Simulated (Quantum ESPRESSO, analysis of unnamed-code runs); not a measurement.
# LiBr (Fm-3m):H_i (0), modes by finite differences (Quantum ESPRESSO), part 2 of 2

Aim: the highest vibrational modes at H_i in LiBr (Fm-3m), charge 0, from forces under small displacements. Model: a cell of 54 host atoms with 1 H put in.

Quantum ESPRESSO 7.5; Quantum ESPRESSO plane-wave DFT, PBE, GBRV 1.5 PBE potentials; relaxation and finite-displacement force constants of a defect supercell.

So far: The structure; Relaxation.

**2. Relaxation (continued)**

Level of this step: Quantum ESPRESSO plane-wave DFT, PBE, GBRV 1.5 PBE potentials; relaxation of all atoms of a defect supercell at fixed charge in a uniform background (Quantum ESPRESSO).

The steps of the relaxation (22 of 73):

```
step  energy less that of the first step (eV)
   0                                   0.0000
   3                                  -1.7115
   7                                  -1.8437
  10                                  -1.8654
  14                                  -1.8810
  17                                  -1.8868
  21                                  -1.8894
  24                                  -1.8904
  27                                  -1.8913
  31                                  -1.8926
  34                                  -1.8941
  38                                  -1.8994
  41                                  -1.9104
  45                                  -1.9229
  48                                  -1.9336
  51                                  -1.9400
  55                                  -1.9462
  58                                  -1.9476
  62                                  -1.9494
  65                                  -1.9502
  69                                  -1.9508
  72                                  -1.9510
```

The atoms that moved most (Å):

```
atom      dx      dy      dz  length
 H55   0.210  -1.127   0.095   1.150
Br16   0.159  -0.264  -0.015   0.309
Br28  -0.249   0.165  -0.011   0.299
Li35   0.180   0.209   0.006   0.276
Li45  -0.102   0.056  -0.025   0.119
 Li3   0.006  -0.115   0.004   0.115
Li47  -0.054   0.081  -0.020   0.099
Br32   0.003   0.047  -0.082   0.094
```

First to last step the energy falls by 1.951 eV; the largest move, 1.15 Å, is that of H55.

**3. Displaced atoms**

Forces at +u and −u give one row of force constants by a central difference; the threshold is tighter, since small differences of forces are read.

5 atoms, the light atom and those nearest to it (Br16, Br28, Li33, Li35 and H55) are moved by ±0.015 Å along x, y and z, one at a time: 30 runs. The first:

pw.in reads:

```
&CONTROL
  calculation = 'scf'
  prefix = 'pwscf'
  outdir = './tmp'
  pseudo_dir = './pseudo'
  tprnfor = .true.
  disk_io = 'low'
/
&SYSTEM
  ibrav = 0
  nat = 55
  ntyp = 3
  ecutwfc = 45
  ecutrho = 360
  nbnd = 144
  occupations = 'smearing'
  smearing = 'fd'
  degauss = 0.00073499
  nspin = 2
  starting_magnetization(1) = 0.1667
  starting_magnetization(2) = 0.0714
  starting_magnetization(3) = 0.5
  tot_magnetization = 1
  nosym = .true.
/
&ELECTRONS
  conv_thr = 1d-09
  electron_maxstep = 100
  mixing_beta = 0.3
  startingpot = 'file'
  startingwfc = 'file'
/
ATOMIC_SPECIES
Li     6.9400 li_pbe_v1.4.uspp.F.UPF
Br    79.9040 br_pbe_v1.4.uspp.F.UPF
H      1.0080 h_pbe_v1.4.uspp.F.UPF
CELL_PARAMETERS angstrom
   0.0000000000    8.2641210545    8.2641210545
   8.2641210545    0.0000000000    8.2641210545
   8.2641210545    8.2641210545    0.0000000000
ATOMIC_POSITIONS crystal
Li     0.0019812345   -0.0023398180    0.0011528505
Br     0.1683400429    0.1693250613    0.1624063790
[... 9 atom lines left out ...]
Br     0.1728822604    0.5020369341    0.8286986113
[... 15 atom lines left out ...]
Br     0.5248825562    0.4735976856    0.4957173235
[... 4 atom lines left out ...]
Li     0.3336698316    0.6660010526    0.3391650761
Br     0.4983857142    0.8274587479    0.5040070980
Li     0.3366026287    0.6626611929    0.6927362776
[... 19 atom lines left out ...]
H      0.3387303802    0.6723325079    0.5222894934
K_POINTS gamma
```

The run is started by

```
> OMP_NUM_THREADS=1 mpirun -n 4 pw.x -in pw.in > pw.out
```

Output:

```text
[shortened: banners, details of potentials and solvers, and blank lines are left out]
[banner, memory and clock lines left out]
     gamma-point specific algorithms are used
     bravais-lattice index     =            0
     lattice parameter (alat)  =      22.0857  a.u.
     unit-cell volume          =    7617.5727 (a.u.)^3
     number of atoms/cell      =           55
     number of atomic types    =            3
     number of electrons       =       271.00 (up: 136.00, down: 135.00)
     number of Kohn-Sham states=          144
     kinetic-energy cutoff     =      45.0000  Ry
     charge density cutoff     =     360.0000  Ry
     scf convergence threshold =      1.0E-09
     mixing beta               =       0.3000
     number of iterations used =            8  plain     mixing
     Exchange-correlation=  SLA  PW   PBX  PBC
                           (   1   4   3   4   0   0   0)
     crystal axes: (cart. coord. in units of alat)
[...]
total energy              =   -1662.58628955 Ry
     estimated scf accuracy    <       0.01113357 Ry
     total magnetization       =     1.00 Bohr mag/cell
[...]
iteration # 10     ecut=    45.00 Ry     beta= 0.30
[...]
k = 0.0000 0.0000 0.0000 ( 19391 PWs)   bands (ev):
   -42.4873 -42.4519 -42.4499 -42.4484 -42.4466 -42.4386 -42.4379 -42.4368
[...]
k = 0.0000 0.0000 0.0000 ( 19391 PWs)   bands (ev):
   -42.4864 -42.4520 -42.4500 -42.4484 -42.4466 -42.4387 -42.4378 -42.4370
[...]
the spin up/dw Fermi energies are     4.8144    4.8144 ev
!    total energy              =   -1662.58705399 Ry
     estimated scf accuracy    <          9.8E-10 Ry
[...]
total magnetization       =     1.00 Bohr mag/cell
     absolute magnetization    =     1.06 Bohr mag/cell
     convergence has been achieved in  10 iterations
     Forces acting on atoms (cartesian axes, Ry/au):
     atom    1 type  1   force =     0.00009563   -0.00002660   -0.00002762
[...]
Total force =     0.001817     Total SCF correction =     0.000081
```

Force on H55 when it is itself moved (eV/Å):

```
move       Fx       Fy      Fz
  −x   0.0121  -0.0002  0.0027
  +x  -0.0169  -0.0056  0.0029
  −y  -0.0001   0.0136  0.0027
  +y  -0.0055  -0.0187  0.0028
  −z  -0.0025  -0.0026  0.0036
  +z  -0.0023  -0.0025  0.0018
```

**4. The modes**

The force constants among the moved atoms are symmetrised, corrected on the diagonal by the sum over all atoms, weighted by the masses and diagonalised.

Frequencies (cm⁻¹): 47, 71, 75, 78, 79, 109, 126, 136, 152, 205, 211, 218, 243, 492, 619.

The highest, neighbours within 1.3 cm⁻¹ together:

```
mode (cm⁻¹)  modes   mostly on  share
        619      1         H55   0.84
        492      1         H55   0.92
        243      1        Li33   0.99
        218      1        Li35   0.89
        211      1        Li35   0.91
        205      1  2 Li atoms   0.90
        152      1        Li33   0.65
        136      1         H55   0.64
```

With one mass changed (modes that lie mostly on that atom and can be followed):

```
atom  new mass (u)  mode (cm⁻¹)  with the new mass (cm⁻¹)  old over new
 H55         2.014          619                       474         1.306
 H55         2.014          492                       363         1.356
```

**5. Results**

- atoms displaced: 5
- highest modes: 619, 492, 243, 218 cm⁻¹
- highest mode lies on: H55, share 0.84

**Reading.** The highest mode lies at 619 cm⁻¹, with a share of 0.84 on H55. In the relaxed cell the nearest neighbours of H55 are Li35 at 1.93 Å, Li33 at 2.21 Å and Br16 at 2.26 Å. Whether the electrons beyond those of H⁺ bind to the hydrogen or fill the cell's lowest conduction state wasn't tested here. A mass of 2.01 u on H55 moves the 619 cm⁻¹ mode to 474 cm⁻¹, a ratio of 1.306 against 1.414 for the atom alone on a fixed wall. The host's spectrum isn't part of this session; modes inside it are discrete here only because the other atoms are held. Limits: harmonic modes at zero temperature, one cell at the zone centre, and PBE's own bond lengths, which move frequencies by a few per cent; hydrogen in a bridge or a short hydrogen bond is strongly anharmonic, and modes on the outer displaced atoms depend on the cut.

[Logs are printed without paths, hosts, clocks, repeated set-up lines and the standing remarks that a program may print on its own settings, such as how far it seeks lower states.]

[Hosts, paths, dates, database ids (printed as entryN), source tags and the programs' standing remarks are cut or masked in the printed files.]
